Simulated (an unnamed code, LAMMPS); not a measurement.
**Structural relaxation of amorphous 30In2O3-33ZnO-37SnO2 (mol %) (98 atoms)**

How does amorphous 30In2O3-33ZnO-37SnO2 (mol %) (98 atoms) relax, and what do bonds, charges and levels look like afterwards?

Calculated with the unnamed code; Kohn-Sham DFT, PBE, PAW (set soft_2), plane waves.

Report form: the programs' logs are mostly left out.

## (1) The starting structure

The cell holds 98 atoms: 18 In, 10 Zn, 11 Sn and 59 O. Cell: a = 10.943 Å, b = 10.943 Å, c = 10.943 Å, α = 90.0°, β = 90.0°, γ = 90.0°. 98 atoms (18 Sc, 10 Zn, 11 Sn, 59 O) placed at random at 4.81 g/cm³, melted at 5000 K for 10 ps at fixed volume with the Morse and Coulomb pair potential with partial charges (Pedone, Malavasi, Menziani, Cormack and Segre, J. Phys. Chem. B 110, 11780 (2006)). Quenched from 5000 K to 300 K at 100 K/ps and fixed volume, held 10 ps at zero pressure, then minimised at fixed cell. Then Sc was replaced by In and the cell scaled by 1.022 (the potential has no terms for the new elements, so the cell is a start for a DFT relaxation).

Before any run, some limits are plain. The quench rate of 100 K/ps is orders of magnitude faster than experiment, which tends to freeze in extra defects. The starting topology of bonds comes from the classical model. The Brillouin zone is sampled at Γ only, in a cell whose shortest periodic width is 11 Å.

## (2) Making the structure

A classical potential supplies the starting structure, since it reaches far longer times than DFT.

This step: classical MD, Morse and Coulomb pair potential with partial charges (Pedone, Malavasi, Menziani, Cormack and Segre, J. Phys. Chem. B 110, 11780 (2006)) (LAMMPS 22 Jul 2025 - Update 4).

File in.lmp:

```
# melt-quench of Sc18Zn10Sn11O59
units metal
atom_style charge
boundary p p p
region box block 0 10.8633 0 10.8633 0 10.8633
create_box 4 box
mass 1 44.9559   # Sc
mass 2 65.3800   # Zn
mass 3 118.7100   # Sn
mass 4 15.9990   # O
create_atoms 1 random 18 363883 NULL overlap 1.5 maxtry 2000
create_atoms 2 random 10 363890 NULL overlap 1.5 maxtry 2000
create_atoms 3 random 11 363897 NULL overlap 1.5 maxtry 2000
create_atoms 4 random 59 363904 NULL overlap 1.5 maxtry 2000
pair_style hybrid/overlay pedone 5.5 coul/long 8.0
pair_coeff * * coul/long
pair_coeff 1 4 pedone 0.000333 3.144445 3.200000 2.6   # Sc-O
pair_coeff 2 4 pedone 0.001221 3.150679 2.851850 1   # Zn-O
pair_coeff 3 4 pedone 0.079400 2.156770 2.633076 3   # Sn-O
pair_coeff 4 4 pedone 0.042395 1.379316 3.618701 22   # O-O
set type 1 charge 1.8
set type 2 charge 1.2
set type 3 charge 2.4
set type 4 charge -1.2
kspace_style pppm 1.0e-4
neigh_modify delay 0 every 1 check yes
thermo_style custom step time temp pe press density
thermo_modify norm yes
timestep 0.002
thermo 100
min_style cg
minimize 1e-4 1e-4 200 2000
reset_timestep 0
velocity all create 5000 363884 mom yes dist gaussian
# [... 14 lines left out ...]
thermo 1666
fix md all npt temp 300 300 0.2 iso 0 0 2
run 5000 post no
unfix md
thermo 100
min_style cg
minimize 0 1e-3 2000 20000
write_dump all custom glass.dump id type xs ys zs modify sort id
```

Started as:

```sh
$ lmp -in in.lmp -log none -nocite
```

## (3) Single point at the start

A single point comes first, to see the forces before anything moves.

File input.yaml:

```yaml
crystal:
  lattice:
    - [10.94262, 0.0, 0.0]
    - [0.0, 10.94262, 0.0]
    - [0.0, 0.0, 10.94262]
  atoms:
    - { symbol: In, position: [0.18682, 0.00596, 0.19248] }
    - { symbol: In, position: [0.2492, 0.08664, 0.85961] }
    - { symbol: In, position: [0.70592, 0.18632, 0.52836] }
    - { symbol: In, position: [0.77623, 0.29328, 0.01212] }
    - { symbol: In, position: [0.81005, 0.51737, 0.27543] }
    - { symbol: In, position: [0.42542, 0.13791, 0.60699] }
    - { symbol: In, position: [0.46478, 0.018, 0.28883] }
    - { symbol: In, position: [0.61825, 0.60811, 0.07042] }
    - { symbol: In, position: [0.10749, 0.67519, 0.43656] }
    - { symbol: In, position: [0.15845, 0.81036, 0.91682] }
    - { symbol: In, position: [0.46119, 0.84488, 0.03973] }
    - { symbol: In, position: [0.28825, 0.71759, 0.21791] }
    - { symbol: In, position: [0.85293, 0.70446, 0.56374] }
    - { symbol: In, position: [0.70217, 0.85224, 0.28309] }
    - { symbol: In, position: [0.27358, 0.52118, 0.93326] }
    - { symbol: In, position: [0.1827, 0.37766, 0.67901] }
    - { symbol: In, position: [0.69294, 0.05295, 0.78838] }
    - { symbol: In, position: [0.97244, 0.78151, 0.14367] }
    - { symbol: Zn, position: [0.90572, 0.98993, 0.50519] }
    - { symbol: Zn, position: [0.60226, 0.07822, 0.03906] }
    - { symbol: Zn, position: [0.93335, 0.44358, 0.55684] }
    - { symbol: Zn, position: [0.05508, 0.30698, 0.95201] }
    - { symbol: Zn, position: [0.62258, 0.66203, 0.79145] }
    - { symbol: Zn, position: [0.43334, 0.88885, 0.78226] }
    - { symbol: Zn, position: [0.99967, 0.16165, 0.67216] }
    - { symbol: Zn, position: [0.98607, 0.02793, 0.94439] }
    - { symbol: Zn, position: [0.32259, 0.44377, 0.39059] }
    - { symbol: Zn, position: [0.814, 0.80767, 0.87735] }
    - { symbol: Sn, position: [0.50333, 0.34477, 0.80958] }
    - { symbol: Sn, position: [0.16699, 0.89048, 0.6291] }
    - { symbol: Sn, position: [0.3346, 0.63154, 0.62813] }
    - { symbol: Sn, position: [0.58945, 0.29849, 0.2475] }
    - { symbol: Sn, position: [0.15466, 0.18515, 0.43311] }
    - { symbol: Sn, position: [0.32688, 0.28938, 0.11771] }
    - { symbol: Sn, position: [0.61348, 0.83138, 0.56146] }
    - { symbol: Sn, position: [0.93264, 0.56453, 0.86733] }
    - { symbol: Sn, position: [0.61646, 0.464, 0.54942] }
    - { symbol: Sn, position: [0.88653, 0.12265, 0.22251] }
    - { symbol: Sn, position: [0.08053, 0.45036, 0.22191] }
    - { symbol: O, position: [0.78138, 0.85748, 0.46409] }
    - { symbol: O, position: [0.2277, 0.74073, 0.74851] }
    - { symbol: O, position: [0.0181, 0.79903, 0.56383] }
    - { symbol: O, position: [0.58467, 0.01584, 0.62826] }
    - { symbol: O, position: [0.67431, 0.64175, 0.52745] }
    - { symbol: O, position: [0.67119, 0.42471, 0.11254] }
    - { symbol: O, position: [0.9037, 0.5726, 0.68893] }
    - { symbol: O, position: [0.08524, 0.04531, 0.54609] }
    - { symbol: O, position: [0.28466, 0.25693, 0.5536] }
    - { symbol: O, position: [0.12, 0.22619, 0.80016] }
    - { symbol: O, position: [0.66224, 0.4227, 0.36454] }
    - { symbol: O, position: [0.23111, 0.67528, 0.03487] }
    - { symbol: O, position: [0.20467, 0.56629, 0.30292] }
    - { symbol: O, position: [0.26252, 0.76878, 0.50935] }
    - { symbol: O, position: [0.73491, 0.80006, 0.71077] }
    - { symbol: O, position: [0.86077, 0.93143, 0.20464] }
    - { symbol: O, position: [0.17698, 0.3991, 0.06965] }
    - { symbol: O, position: [0.23106, 0.14686, 0.04946] }
    - { symbol: O, position: [0.8263, 0.11903, 0.39722] }
    - { symbol: O, position: [0.56376, 0.16861, 0.38553] }
    - { symbol: O, position: [0.59952, 0.48892, 0.74282] }
    - { symbol: O, position: [0.31943, 0.9162, 0.92345] }
    - { symbol: O, position: [0.93338, 0.57918, 0.42145] }
    - { symbol: O, position: [0.04521, 0.29943, 0.55434] }
    - { symbol: O, position: [0.89849, 0.40035, 0.928] }
    - { symbol: O, position: [0.81844, 0.98254, 0.91003] }
    - { symbol: O, position: [0.55201, 0.28282, 0.62275] }
    - { symbol: O, position: [0.94257, 0.1787, 0.04448] }
    - { symbol: O, position: [0.34216, 0.89965, 0.18516] }
    - { symbol: O, position: [0.07996, 0.92083, 0.05836] }
    - { symbol: O, position: [0.18469, 0.32312, 0.30926] }
    - { symbol: O, position: [0.7195, 0.18501, 0.15907] }
    - { symbol: O, position: [0.4812, 0.75068, 0.66727] }
    - { symbol: O, position: [0.47242, 0.17177, 0.14225] }
    - { symbol: O, position: [0.41333, 0.38745, 0.97643] }
    - { symbol: O, position: [0.05623, 0.10596, 0.28774] }
    - { symbol: O, position: [0.43824, 0.52065, 0.51368] }
    - { symbol: O, position: [0.42189, 0.37856, 0.24956] }
    - { symbol: O, position: [0.09771, 0.96486, 0.79996] }
    [... 14 atom lines left out ...]
    - { symbol: O, position: [0.6469, 0.22612, 0.88627] }
    - { symbol: O, position: [0.39234, 0.19734, 0.79786] }
    - { symbol: O, position: [0.1802, 0.5356, 0.56189] }
    - { symbol: O, position: [0.5595, 0.96449, 0.89611] }
    - { symbol: O, position: [0.97357, 0.58591, 0.15698] }
    - { symbol: O, position: [0.73844, 0.68152, 0.20806] }
kpoints:
  mp_grid: { grid: [1, 1, 1] }
hamiltonian:
  xc: pbe
scf:
  occupations: { method: gaussian, width: 0.05 }
output:
  forces: true
```

Started as:

```sh
$ dft run input.yaml --threads 4 --pin off --max-ram 8192MiB --backend cpu --events-out ev --progress --plain --runs-dir out
```

Run time: 19 s. Hardware: 4 threads of Arm Neoverse V2, shared host; peak memory 2.1 GiB; 73 s of CPU time.

Read from the output:

| Property | Result |
| --- | --- |
| free energy | -233686.2143 eV |
| free energy per atom | -2384.5532 eV/atom |
| SCF cycles | 10 |
| r.m.s. force component | 0.34 eV/Å |
| longest force | 1.189 eV/Å |
| Fermi energy | 8.214 eV |

The r.m.s. force component of 0.34 eV/Å sets the starting point.

Neighbours are counted within 2.73 Å (O-In), 2.48 Å (O-Sn), 2.50 Å (O-Zn).

Length of the force by element and coordination:

```csv
element,coordination,atoms,mean length of the force (eV/Å),spread,least,most
In,all,18,0.633,0.276,0.257,1.19
In,5,8,0.633,0.243,0.257,1.02
In,6,10,0.632,0.300,0.279,1.19
O,all,59,0.527,0.211,0.128,1.03
O,2,1,0.292,0,0.292,0.292
O,3,29,0.525,0.224,0.128,0.903
O,4,29,0.538,0.195,0.262,1.03
Sn,all,11,0.568,0.252,0.228,1.04
Sn,5,4,0.503,0.145,0.284,0.661
Sn,6,7,0.605,0.290,0.228,1.04
Zn,all,10,0.426,0.173,0.178,0.822
Zn,4,7,0.478,0.169,0.326,0.822
Zn,5,3,0.304,0.112,0.178,0.449
```

## (4) Relaxation

The atoms are relaxed in the fixed cell, aiming at the force tolerance of the input.

Edit input.yaml of step 3 so:

```diff
@@ -15 +15,4 @@
   forces: true
+relax:
+  f_tol: 0.05
+  max_steps: 120
```

Wall time 1.8 min (4 threads); peak memory 2.1 GiB.

Relaxation path:

```csv
step,energy less that of the first step (eV),largest force component (eV/Å)
1,0.0000,0.8965
2,-1.2701,0.4099
3,-1.5467,0.2924
4,-1.7976,0.2323
5,-1.8733,0.1165
6,-1.8972,0.0576
7,-1.9019,0.0287
```

The atoms that moved most (Å):

```csv
atom,dx,dy,dz,length
In17,0.127,-0.450,-0.150,0.491
Zn20,-0.215,0.176,-0.186,0.334
O98,0.247,0.134,-0.163,0.325
Zn28,-0.045,-0.168,0.253,0.307
O48,0.042,0.213,-0.209,0.301
O92,0.184,0.197,0.102,0.288
O65,-0.046,-0.242,0.124,0.276
O86,-0.061,-0.152,0.176,0.241
```

The relaxation changed the energy by -19.4 meV/atom, and atoms moved by 0.15 Å r.m.s., 0.49 Å at most.

## (5) Distances and neighbours after relaxation

Bonds before and after, by the cutoffs listed below:

```csv
pair,bonds before,bonds after,mean before (Å),mean after (Å),spread before (Å),spread after (Å)
O-In,100,102,2.179,2.209,0.105,0.101
O-Sn,64,64,2.118,2.112,0.116,0.084
O-Zn,43,45,2.074,2.073,0.101,0.134
```

Density 6.30 g/cm³, 13.37 Å³ an atom.

Pair distribution functions g(r), in bins of 0.2 Å:

```csv
r (Å),total,O-O,O-In,O-Sn,O-Zn,In-In,In-Sn
1.80,0.06,0.00,0.00,0.00,0.51,0.00,0.00
2.00,1.82,0.00,1.03,6.11,6.18,0.00,0.00
2.20,2.67,0.00,7.81,5.00,2.22,0.00,0.00
2.40,0.42,0.00,1.41,0.42,0.46,0.00,0.00
2.60,0.34,0.76,0.07,0.00,0.38,0.00,0.00
2.80,0.87,2.21,0.06,0.00,0.33,0.00,0.00
3.00,1.08,2.44,0.21,0.00,0.29,0.34,0.29
3.20,1.34,2.16,0.24,0.16,0.52,2.50,2.01
3.40,1.08,1.48,0.21,0.00,0.45,2.27,2.72
3.60,0.88,0.84,0.53,0.60,1.01,1.73,1.59
3.80,1.00,0.55,0.92,1.23,1.04,1.82,2.19
4.00,1.13,0.63,1.31,1.70,1.27,2.21,1.65
4.20,0.98,0.97,1.33,1.00,0.94,0.90,1.04
4.40,0.87,0.74,1.04,1.13,1.09,0.51,0.40
4.60,0.98,0.50,1.72,1.71,1.26,0.30,0.00
4.80,0.99,0.48,1.45,1.59,1.80,0.28,0.69
5.00,1.04,0.84,1.38,1.29,1.10,0.26,0.63
5.20,1.06,1.21,1.02,1.07,1.25,0.60,0.69
5.40,0.94,1.27,0.90,0.43,0.79,0.77,1.27
```

Bonds by pair of elements; cutoffs follow the first minimum of g(r), held within bounds set by covalent radii, and pairs that aren't listed don't count as bonded:

```csv
pair A-B,cutoff (Å),bonds,mean length (Å),spread (Å),shortest (Å),B about A,A about B
O-In,2.73,102,2.21,0.101,2.01,1.73,5.67
O-Sn,2.73,64,2.11,0.084,1.98,1.08,5.82
O-Zn,2.5,45,2.07,0.134,1.85,0.763,4.5
```

How many atoms have how many bonded neighbours:

```csv
element,mean,3,4,5,6
In,5.67,0,0,6,12
O,3.58,26,32,1,0
Sn,5.82,0,0,2,9
Zn,4.5,0,6,3,1
```

Bond angles, per cent of each kind in bins of 5°:

```csv
angle (°),O-In-O,O-Sn-O,O-Zn-O,In-O-Sn,In-O-In
70–75,5.4,1.9,2.5,0.0,0.0
75–80,18.3,11.6,8.6,0.0,0.0
80–85,8.8,14.8,9.9,1.3,1.5
85–90,7.5,11.6,9.9,2.6,4.5
90–95,10.4,14.8,9.9,9.1,25.4
95–100,7.1,9.7,3.7,16.9,13.4
100–105,9.2,6.5,6.2,15.6,7.5
105–110,3.8,3.2,12.3,10.4,6.0
110–115,2.9,4.5,7.4,2.6,6.0
115–120,2.5,1.3,4.9,2.6,9.0
120–125,1.7,0.0,4.9,10.4,3.0
125–130,2.5,0.0,2.5,6.5,4.5
130–135,0.4,0.0,2.5,2.6,9.0
135–140,2.5,0.6,3.7,7.8,4.5
140–145,0.8,1.3,0.0,6.5,1.5
145–150,4.6,0.6,1.2,2.6,3.0
150–155,2.1,0.6,1.2,1.3,0.0
155–160,1.7,1.9,1.2,1.3,1.5
160–165,2.1,3.9,4.9,0.0,0.0
165–170,2.9,5.2,1.2,0.0,0.0
170–175,2.1,3.9,0.0,0.0,0.0
175–180,0.8,1.9,1.2,0.0,0.0
```

Bond angles (no mean is given where the spread exceeds 20°):

```csv
angle,count,mean (°),spread (°)
O-In-O,240,-,-
O-Sn-O,155,-,-
O-Zn-O,81,-,-
In-O-Sn,77,114,18.2
In-O-In,67,109,17.8
```

Bond length by coordination (bonds to H left out):

```csv
element,coordination,atoms,mean bond length (Å)
In,5,6,2.16
In,6,12,2.23
O,3,26,2.10
O,4,32,2.18
O,5,1,2.25
Sn,5,2,2.05
Sn,6,9,2.12
Zn,4,6,2.02
Zn,5,3,2.12
Zn,6,1,2.19
```

Rings of the network by King's shortest-path rule, up to 12 atoms, one path for each pair of neighbours; H, halogens, alkali and alkaline-earth atoms are left out, and the last column divides by all other atoms, bonded or not:

```csv
ring size (atoms),rings,per network atom
4,71,0.724
6,177,1.81
8,80,0.816
10,1,0.01
```

For some of the pairs, g(r) has its first main peak near 3.0 Å (O-O), 2.2 Å (O-In), 2.1 Å (O-Sn), 2.0 Å (O-Zn), 3.3 Å (In-In) and 3.3 Å (In-Sn). Counting bonds as in the table, 67 % of In atoms have 6, 54 % of O atoms have 4, 82 % of Sn atoms have 6 and 60 % of Zn atoms have 4 bonded neighbours. Rings of 6 atoms are the most common (54 % of those counted); sizes run from 4 to 10.

(Continued in part 2 of 2.)

[Logs are printed without paths, hosts, clocks, repeated set-up lines and the standing remarks that a program may print on its own settings, such as how far it seeks lower states.]

[Hosts, paths, dates, database ids (printed as entryN), source tags and the programs' standing remarks are cut or masked in the printed files.]
